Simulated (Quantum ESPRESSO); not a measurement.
## N K ELNES/XANES of Sc3InN (Pm-3m) from DFT

What does one-electron theory with a core hole give for the N K edge of Sc3InN (Pm-3m)?

Calculated with Quantum ESPRESSO 7.5; X-ray absorption near-edge structure, plane-wave PAW PBEsol, one-electron final states by a Lanczos continued fraction.

**1. Set-up**

It takes space group Pm-3m (No. 221, cubic). Conventional cell: a = 4.448 Å, b = 4.448 Å, c = 4.448 Å, α = 90.00°, β = 90.00°, γ = 90.00°. In has 12 Sc at 3.15 Å nearest. Nearest to Sc lie 2 N at 2.22 Å. N has 6 Sc at 2.22 Å nearest. Farther neighbours and most contacts between anions are not listed.

**2. Ground state of the crystal**

The ground state comes first: it tells whether the system has a gap, which decides how the excited electron is treated.

The PAW data sets are made with ld1.x, with reconstruction data.

Contents of scf.in:

```
&control
   calculation='scf', prefix='x', pseudo_dir='../pp', outdir='tmp', tprnfor=.true.
/
&system
   ibrav=0, nat=5, ntyp=3, nbnd=32
   ecutwfc=50, ecutrho=450
   occupations='smearing', smearing='mv', degauss=0.015
/
&electrons
   conv_thr=5.0e-08, electron_maxstep=120
   mixing_beta=0.5
/
ATOMIC_SPECIES
In 1.0 In.pbesol-dn-kjpaw.UPF
Sc 1.0 Sc.pbesol-spn-kjpaw.UPF
N3 1.0 N.pbesol-n-kjpaw.UPF
CELL_PARAMETERS angstrom
  4.44820000 0.00000000 0.00000000
  0.00000000 4.44820000 0.00000000
  0.00000000 0.00000000 4.44820000
ATOMIC_POSITIONS crystal
In   0.00000000 0.00000000 0.00000000
Sc   0.50000000 0.00000000 0.50000000
Sc   0.00000000 0.50000000 0.50000000
Sc   0.50000000 0.50000000 0.00000000
N3   0.50000000 0.50000000 0.50000000
K_POINTS automatic
6 6 6 0 0 0
```

Command:

```sh
$ OMP_NUM_THREADS=1 mpirun --oversubscribe --bind-to none -np 4 pw.x -nk 4 -in scf.in > scf.out
```

The log of the run:

```text
     [... banner and references ...]
using ibrav=0 with symmetry is DISCOURAGED, use correct ibrav instead

     G-vector sticks info
     --------------------

     Using Slab Decomposition

     bravais-lattice index     =            0
     lattice parameter (alat)  =       8.4059  a.u.
     unit-cell volume          =     593.9495 (a.u.)^3
     number of atoms/cell      =            5
     number of atomic types    =            3
     number of electrons       =        51.00
     number of Kohn-Sham states=           32
     kinetic-energy cutoff     =      50.0000  Ry
     charge density cutoff     =     450.0000  Ry
     scf convergence threshold =      5.0E-08
     mixing beta               =       0.5000
     number of iterations used =            8  plain     mixing
     Exchange-correlation= SLA  PW   PSX  PSC
                           (   1   4  10   8   0   0   0)

     celldm(1)=   8.405880  celldm(2)=   0.000000  celldm(3)=   0.000000
     celldm(4)=   0.000000  celldm(5)=   0.000000  celldm(6)=   0.000000

     crystal axes: (cart. coord. in units of alat)
               a(1) = (   1.000000   0.000000   0.000000 )
               a(2) = (   0.000000   1.000000   0.000000 )
               a(3) = (   0.000000   0.000000   1.000000 )

     reciprocal axes: (cart. coord. in units 2 pi/alat)
               b(1) = (  1.000000  0.000000  0.000000 )
               b(2) = (  0.000000  1.000000  0.000000 )
               b(3) = (  0.000000  0.000000  1.000000 )

     PseudoPot. #1 for In:     Pseudo is Projector augmented-wave + core cor, Zval = 13.0

     PseudoPot. #2 for Sc:     Pseudo is Projector augmented-wave + core cor, Zval = 11.0

     ../pp/N.pbesol-n-kjpaw.UPF
     Pseudo is Projector augmented-wave + core cor, Zval =  5.0
     Shape of augmentation charge: PSQ
     Using radial grid of 1085 points,  4 beta functions with:
                l(1) =   0
                l(2) =   0
                l(3) =   1
                l(4) =   1
     Q(r) pseudized with 0 coefficients

     atomic species   valence    mass     pseudopotential
     In               13.00     1.00000     In( 1.00)
     Sc               11.00     1.00000     Sc( 1.00)
     N3                5.00     1.00000     N ( 1.00)

     48 Sym. Ops., with inversion, found

   Cartesian axes

     site n.     atom                  positions (alat units)
         1        In     tau(   1) = (   0.0000000   0.0000000   0.0000000  )
         2        Sc     tau(   2) = (   0.5000000   0.0000000   0.5000000  )
         3        Sc     tau(   3) = (   0.0000000   0.5000000   0.5000000  )
         4        Sc     tau(   4) = (   0.5000000   0.5000000   0.0000000  )
         5        N3     tau(   5) = (   0.5000000   0.5000000   0.5000000  )

     number of k points=    20  Marzari-Vanderbilt smearing, width (Ry)=  0.0150
                       cart. coord. in units 2pi/alat
        k(    1) = (   0.0000000   0.0000000   0.0000000), wk =   0.0092593
        k(    2) = (   0.0000000   0.0000000   0.1666667), wk =   0.0555556
        k(    3) = (   0.0000000   0.0000000   0.3333333), wk =   0.0555556
        k(    4) = (   0.0000000   0.0000000  -0.5000000), wk =   0.0277778
        k(    5) = (   0.0000000   0.1666667   0.1666667), wk =   0.1111111
[...]
k(   18) = (   0.3333333   0.3333333  -0.5000000), wk =   0.1111111
        k(   19) = (   0.3333333  -0.5000000  -0.5000000), wk =   0.0555556
        k(   20) = (  -0.5000000  -0.5000000  -0.5000000), wk =   0.0092593

     Dense  grid:    95769 G-vectors     FFT dimensions: (  60,  60,  60)

     Smooth grid:    28353 G-vectors     FFT dimensions: (  40,  40,  40)

     Initial potential from superposition of free atoms

     starting charge      50.9894, renormalised to      51.0000
     Starting wfcs are   43 randomized atomic wfcs
     Checking if some PAW data can be deallocated...

[...]
estimated scf accuracy    <       0.00291803 Ry

[...]
c_bands:  1 eigenvalues not converged
[...]
total energy              =    -899.03158262 Ry
[...]
iteration # 13     ecut=    50.00 Ry     beta= 0.50
     Davidson diagonalization with overlap
     ethr =  3.64E-09,  avg # of iterations =  6.0

     total energy              =    -899.03158343 Ry
     estimated scf accuracy    <       0.00000068 Ry

     iteration # 14     ecut=    50.00 Ry     beta= 0.50
     Davidson diagonalization with overlap
     ethr =  1.33E-09,  avg # of iterations =  3.2

     total energy              =    -899.03158347 Ry
     estimated scf accuracy    <       0.00000016 Ry

     iteration # 15     ecut=    50.00 Ry     beta= 0.50
     Davidson diagonalization with overlap
     ethr =  3.16E-10,  avg # of iterations =  6.5

     End of self-consistent calculation

          k = 0.0000 0.0000 0.0000 (  3575 PWs)   bands (ev):

   -37.2292 -37.1249 -37.1249 -16.1517 -16.1517 -16.1517 -15.9003 -15.9003
   -15.9003 -15.7329 -15.7329 -15.7329  -2.7427  -1.8947  -1.8947  -1.8916
    -1.8916  -1.8916   4.8819   9.0248   9.0248   9.0248  11.2239  11.2239
    11.5460  11.5460  11.5460  13.5454  13.5454  13.5455  14.4172  14.4172

          k = 0.0000 0.0000 0.1667 (  3555 PWs)   bands (ev):

   -37.2230 -37.1310 -37.1248 -16.1358 -16.1358 -16.1304 -15.9056 -15.9056
[...]
k = 0.0000 0.0000 0.3333 (  3555 PWs)   bands (ev):

[...]
k = 0.0000 0.0000-0.5000 (  3546 PWs)   bands (ev):

[...]
k = 0.0000 0.1667 0.1667 (  3571 PWs)   bands (ev):

[...]
k = 0.0000 0.1667 0.3333 (  3565 PWs)   bands (ev):

[...]
k = 0.0000 0.1667-0.5000 (  3548 PWs)   bands (ev):

[...]
k = 0.0000 0.3333 0.3333 (  3536 PWs)   bands (ev):

[...]
k = 0.0000 0.3333-0.5000 (  3536 PWs)   bands (ev):

[...]
k = 0.0000-0.5000-0.5000 (  3532 PWs)   bands (ev):

[...]
k = 0.1667 0.1667 0.1667 (  3596 PWs)   bands (ev):

[...]
k = 0.1667 0.1667 0.3333 (  3539 PWs)   bands (ev):

[...]
k = 0.1667 0.1667-0.5000 (  3518 PWs)   bands (ev):

[...]
k = 0.1667 0.3333 0.3333 (  3531 PWs)   bands (ev):

[...]
k = 0.1667 0.3333-0.5000 (  3538 PWs)   bands (ev):

[...]
k = 0.1667-0.5000-0.5000 (  3556 PWs)   bands (ev):

[...]
k = 0.3333 0.3333 0.3333 (  3554 PWs)   bands (ev):

[...]
k = 0.3333 0.3333-0.5000 (  3562 PWs)   bands (ev):

[...]
k = 0.3333-0.5000-0.5000 (  3520 PWs)   bands (ev):

[...]
k =-0.5000-0.5000-0.5000 (  3544 PWs)   bands (ev):

[...]
-15.7708 -15.7708 -15.6985 -15.6985  -1.9077  -1.9077  -1.9077  -1.8340
    -1.8340  -1.3636   6.6151   6.7931   6.7931   6.7931  10.6509  10.6509
    10.6509  12.7720  12.7720  12.7720  13.3274  13.3274  13.3274  14.8678

     the Fermi energy is    12.1391 ev

!    total energy              =    -899.03158350 Ry
     total all-electron energy =    -16447.646241 Ry
     estimated scf accuracy    <       0.00000001 Ry
     smearing contrib. (-TS)   =      -0.00097838 Ry
     internal energy E=F+TS    =    -899.03060512 Ry

     The total energy is F=E-TS. E is the sum of the following terms:
     one-electron contribution =    -118.00249433 Ry
     hartree contribution      =      87.68718211 Ry
     xc contribution           =    -103.67164514 Ry
     ewald contribution        =    -313.94669184 Ry
     one-center paw contrib.   =    -451.09695592 Ry

     convergence has been achieved in  15 iterations

     Forces acting on atoms (cartesian axes, Ry/au):

     atom    1 type  1   force =     0.00000000    0.00000000    0.00000000
     atom    2 type  2   force =     0.00000000    0.00000000    0.00000000
     atom    3 type  2   force =     0.00000000    0.00000000    0.00000000
     atom    4 type  2   force =     0.00000000    0.00000000    0.00000000
     atom    5 type  3   force =     0.00000000    0.00000000    0.00000000

     Total force =     0.000000     Total SCF correction =     0.000000

     XML data file, charge density, pseudopotentials, collected wavefunctions

=------------------------------------------------------------------------------=
   JOB DONE.
=------------------------------------------------------------------------------=
```

It took 27 s on 4 MPI ranks of Arm Neoverse V2, shared host; peak memory 0.19 GiB.

Absorbing atoms carry a label of their own (element plus a letter or digit), as the spectrum program needs them as separate species.

The mesh shows no gap, so the system is treated as a metal and the core electron is put at the Fermi level (neutral cell).

**3. Spectrum without a core hole, N atom 5**

This cheap baseline ignores the attraction of the hole: it shows the absorber's empty states as they are in the ground state.

The absorber has 6 Sc at 2.22 Å (octahedral, site symmetry m-3m).

Contents of xspectra.in:

```
&input_xspectra
   calculation='xanes_dipole', edge='K'
   prefix='x', outdir='tmp', xiabs=3, xe0=12.1391
   xonly_plot=.false., x_save_file='xanes.sav'
   xniter=3000, xcheck_conv=20, xerror=0.005
   xcoordcrys=.false., xepsilon(1)=1, xepsilon(2)=0, xepsilon(3)=0
/
&plot
   xnepoint=413, xemin=-10, xemax=45, terminator=.true., cut_occ_states=.true.
   xgamma=0.4
/
&pseudos
   filecore='../N.wfc'
/
&cut_occ
   cut_desmooth=0.1, cut_stepl=0.05, cut_stepu=0.05, cut_ierror=1e-5
/
7 7 7 0 0 0
```

Command:

```sh
$ OMP_NUM_THREADS=1 mpirun --oversubscribe --bind-to none -np 4 xspectra.x -nk 4 -in xspectra.in > xspectra.out
```

The log of the run:

```text
     [... banner and references ...]
Reading input_file

     calculation: xanes_dipole

     xepsilon  [cartesian coordinates]:   1.000000   0.000000   0.000000

     xonly_plot: FALSE
        => complete calculation: Lanczos + spectrum plot

     filecore (core-wavefunction file): ../N.wfc

     main plot parameters:
        cut_occ_states: TRUE
        gamma_mode:  constant
        -> using xgamma [eV]:  0.40
        xemin [eV]: -10.00
        xemax [eV]:  45.00
        xnepoint:  413
        xe0 [eV]:  12.139100 (energy zero read in input file)

[...]
Results of STEP 1 successfully written in x_save_file
     x_save_file name:
     ->  xanes.sav
     x_save_file version:  2

     ... End STEP 1 ...

     ... Begin STEP 2 ...

     The spectrum is calculated using the following parameters:
        xe0 [eV]:   12.1391
        the occupied states are elimintate from the spectrum
        xemin [eV]: -10.00
        xemax [eV]:  45.00
        xnepoint:  413
        constant broadening parameter [eV]:    0.400
        Core level energy [eV]:  -409.9
         (from electron binding energy of neutral atoms in X-ray data booklet)

     Cross-section successfully written in xanes.dat

     ... End STEP 2 ...

                                END JOB XSpectra
```

Run time: 83 s. Hardware: 4 MPI ranks; peak memory 0.15 GiB.

The N K spectrum, N atom 5, no core hole (energy from the energy zero of the input (xe0, at the border of filled and empty states); intensity scaled to a mean of 1 over the first 20 eV; the points at xe0, where the cut of filled states can leave a spike, are interpolated):

| E (eV) | intensity |
| --- | --- |
| -2.0 | 0.06 |
| -1.5 | 0.07 |
| -1.0 | 0.10 |
| -0.5 | 0.15 |
| 0.0 | 0.32 |
| 0.5 | 0.59 |
| 1.0 | 1.11 |
| 1.5 | 1.10 |
| 2.0 | 0.81 |
| 2.5 | 0.90 |
| 3.0 | 1.49 |
| 3.5 | 1.45 |
| 4.0 | 1.61 |
| 4.5 | 1.42 |
| 5.0 | 1.61 |
| 5.5 | 1.58 |
| 6.0 | 1.57 |
| 6.5 | 1.50 |
| 7.0 | 1.48 |
| 7.5 | 1.64 |
| 8.0 | 1.47 |
| 8.5 | 1.29 |
| 9.0 | 0.84 |
| 9.5 | 0.78 |
| 10.0 | 0.94 |
| 10.5 | 0.84 |
| 11.0 | 0.95 |
| 11.5 | 1.18 |
| 12.0 | 1.30 |
| 12.5 | 1.23 |
| 13.0 | 1.03 |
| 13.5 | 0.70 |
| 14.0 | 0.62 |
| 14.5 | 0.51 |
| 15.0 | 0.42 |
| 15.5 | 0.46 |
| 16.0 | 0.52 |
| 16.5 | 0.64 |
| 17.0 | 0.73 |
| 17.5 | 0.71 |
| 18.0 | 0.76 |
| 18.5 | 0.75 |
| 19.0 | 0.59 |
| 19.5 | 0.50 |
| 20.0 | 0.52 |
| 20.5 | 0.69 |
| 21.0 | 0.91 |
| 21.5 | 0.79 |
| 22.0 | 0.85 |
| 22.5 | 0.90 |
| 23.0 | 0.81 |
| 23.5 | 0.75 |
| 24.0 | 0.77 |
| 24.5 | 0.63 |
| 25.0 | 0.73 |
| 25.5 | 0.73 |
| 26.0 | 0.82 |
| 26.5 | 0.78 |
| 27.0 | 0.83 |
| 27.5 | 0.92 |
| 28.0 | 0.88 |
| 28.5 | 0.82 |
| 29.0 | 0.73 |
| 29.5 | 0.62 |
| 30.0 | 0.63 |
| 30.5 | 0.63 |
| 31.0 | 0.70 |
| 31.5 | 0.87 |
| 32.0 | 0.83 |

Main maxima below 24 eV (height): 1.2 eV (1.22), 3.2 eV (1.56), 4.0 eV (1.62), 5.2 eV (1.65), 7.5 eV (1.65) and 12.0 eV (1.30). A K edge sees empty p states; the first features are N p mixed into the empty d states of the Sc neighbours, and the broad ones above probably into the cations' higher empty bands.

**4. Another broadening**

The final state's lifetime shortens with energy, so measured features broaden above the edge; the saved Lanczos coefficients are redrawn with a width that grows.

Contents of xspectra_plot.in:

```
&input_xspectra
   calculation='xanes_dipole', edge='K'
   prefix='x', outdir='tmp', xiabs=3, xe0=12.1391
   xonly_plot=.true., x_save_file='xanes.sav'
   xniter=3000, xcheck_conv=20, xerror=0.005
   xcoordcrys=.false., xepsilon(1)=1, xepsilon(2)=0, xepsilon(3)=0
/
&plot
   xnepoint=413, xemin=-10, xemax=45, terminator=.true., cut_occ_states=.true.
   gamma_mode='variable', gamma_energy(1)=4, gamma_energy(2)=25, gamma_value(1)=0.3, gamma_value(2)=2.5
/
&pseudos
   filecore='../N.wfc'
/
&cut_occ
   cut_desmooth=0.1, cut_stepl=0.05, cut_stepu=0.05, cut_ierror=1e-5
/
7 7 7 0 0 0
```

Command:

```sh
$ OMP_NUM_THREADS=1 xspectra.x -in xspectra_plot.in > xspectra_plot.out
```

The log of the run:

```text
     [... banner and references ...]
Reading input_file
     -------------------------------------------------------------------------

     calculation: xanes_dipole

     xonly_plot: TRUE
        => only the spectrum plot

     main plot parameters:
        cut_occ_states: TRUE
        gamma_mode:  variable
        -> first, constant up to point ( 4.00, 0.30) [eV]
        -> then, linear up to point (25.00, 2.50) [eV]
        -> finally, constant up to xemax
        xemin [eV]: -10.00
        xemax [eV]:  45.00
        xnepoint:  413
[...]
xemin [eV]: -10.00
        xemax [eV]:  45.00
        xnepoint:  413
        energy-dependent broadening parameter:
         -> first, constant up to point ( 4.00, 0.30) [eV]
         -> then, linear up to point (25.00, 2.50) [eV]
         -> finally, constant up to xemax
        Core level energy [eV]:  -409.9
         (from electron binding energy of neutral atoms in X-ray data booklet)

     Cross-section successfully written in xanes.dat

     -------------------------------------------------------------------------
                                END JOB XSpectra
     -------------------------------------------------------------------------
[key lines of the parts left out:]
Fermi level [eV]:  12.3851
```

The job ended after 3.7 s (1 MPI rank; peak memory 0.05 GiB).

With a Lorentzian half width 0.3 eV up to 4 eV, rising linearly to 2.5 eV at 25 eV, the maxima are 1.2 eV (1.35), 3.1 eV (1.70), 4.0 eV (1.75), 5.1 eV (1.62), 7.4 eV (1.49) and 11.9 eV (1.04).

**5. Reference energy of the supercell**

The photon energy needs a difference of total energies, so the cell and mesh of the coming hole run are first run without a hole.

Contents of scf.in:

```
&control
   calculation='scf', prefix='x', pseudo_dir='../pp', outdir='tmp', tprnfor=.true.
/
&system
   ibrav=0, nat=10, ntyp=3, nbnd=63
   ecutwfc=50, ecutrho=450
   occupations='smearing', smearing='mv', degauss=0.015
/
&electrons
   conv_thr=1.0e-07, electron_maxstep=120
   mixing_beta=0.5
/
ATOMIC_SPECIES
In 1.0 In.pbesol-dn-kjpaw.UPF
Sc 1.0 Sc.pbesol-spn-kjpaw.UPF
N 1.0 N.pbesol-n-kjpaw.UPF
CELL_PARAMETERS angstrom
  4.44820000 0.00000000 4.44820000
  0.00000000 4.44820000 4.44820000
  0.00000000 -4.44820000 4.44820000
ATOMIC_POSITIONS crystal
In   0.00000000 0.00000000 0.00000000
In   0.00000000 0.50000000 0.50000000
Sc   0.50000000 0.00000000 0.00000000
Sc   0.50000000 0.50000000 0.50000000
Sc   0.00000000 0.50000000 0.00000000
Sc   0.00000000 0.00000000 0.50000000
Sc   0.50000000 0.00000000 0.50000000
Sc   0.50000000 0.50000000 0.00000000
N    0.50000000 0.25000000 0.75000000
N    0.50000000 0.75000000 0.25000000
K_POINTS automatic
6 6 6 0 0 0
```

Command:

```sh
$ OMP_NUM_THREADS=1 mpirun --oversubscribe --bind-to none -np 4 pw.x -nk 4 -in scf.in > scf.out
```

The log of the run:

```text
     [... banner and references ...]
[banner, memory and clock lines left out]
Found identity + (  0.0000 -0.5000 -0.5000) symmetry
     This is a supercell, fractional translations are disabled
     using ibrav=0 with symmetry is DISCOURAGED, use correct ibrav instead

     G-vector sticks info

     bravais-lattice index     =            0
     lattice parameter (alat)  =      11.8877  a.u.
     unit-cell volume          =    1187.8990 (a.u.)^3
[...]
atom    1 type  1   force =     0.00000000    0.00000000    0.00000000
     atom    2 type  1   force =     0.00000000    0.00000000    0.00000000
     atom    3 type  2   force =     0.00000000   -0.00000000   -0.00000000
[...]
atom    9 type  3   force =    -0.00000000    0.00000000    0.00000000
     atom   10 type  3   force =     0.00000000   -0.00000000   -0.00000000

     Total force =     0.000000     Total SCF correction =     0.000000

     XML data file, charge density, pseudopotentials, collected wavefunctions
[key lines of the parts left out:]
!    total energy              =   -1798.06386591 Ry
the Fermi energy is    12.1381 ev
convergence has been achieved in  18 iterations
```

Run time: 2 min. Hardware: 4 MPI ranks; peak memory 0.35 GiB.

Reference energy: -447563.264 eV with the cores included.

[end of part 1 of 4]

[Banner, clock and machine lines of the logs are left out without a mark of their own.]

[Logs are printed without paths, hosts, clocks, repeated set-up lines and the standing remarks that a program may print on its own settings, such as how far it seeks lower states.]

[Hosts, paths, dates, database ids (printed as entryN), source tags and the programs' standing remarks are cut or masked in the printed files.]

[Lists of maxima count a maximum above −3 eV only where it reaches 4 % of the highest in the window and stands out from its surroundings by 2 % of it (1.5 % where it reaches 55 %); shoulders and weaker maxima are passed over, and of the rest the first, up to two pre-edge ones and the few strongest are named.]
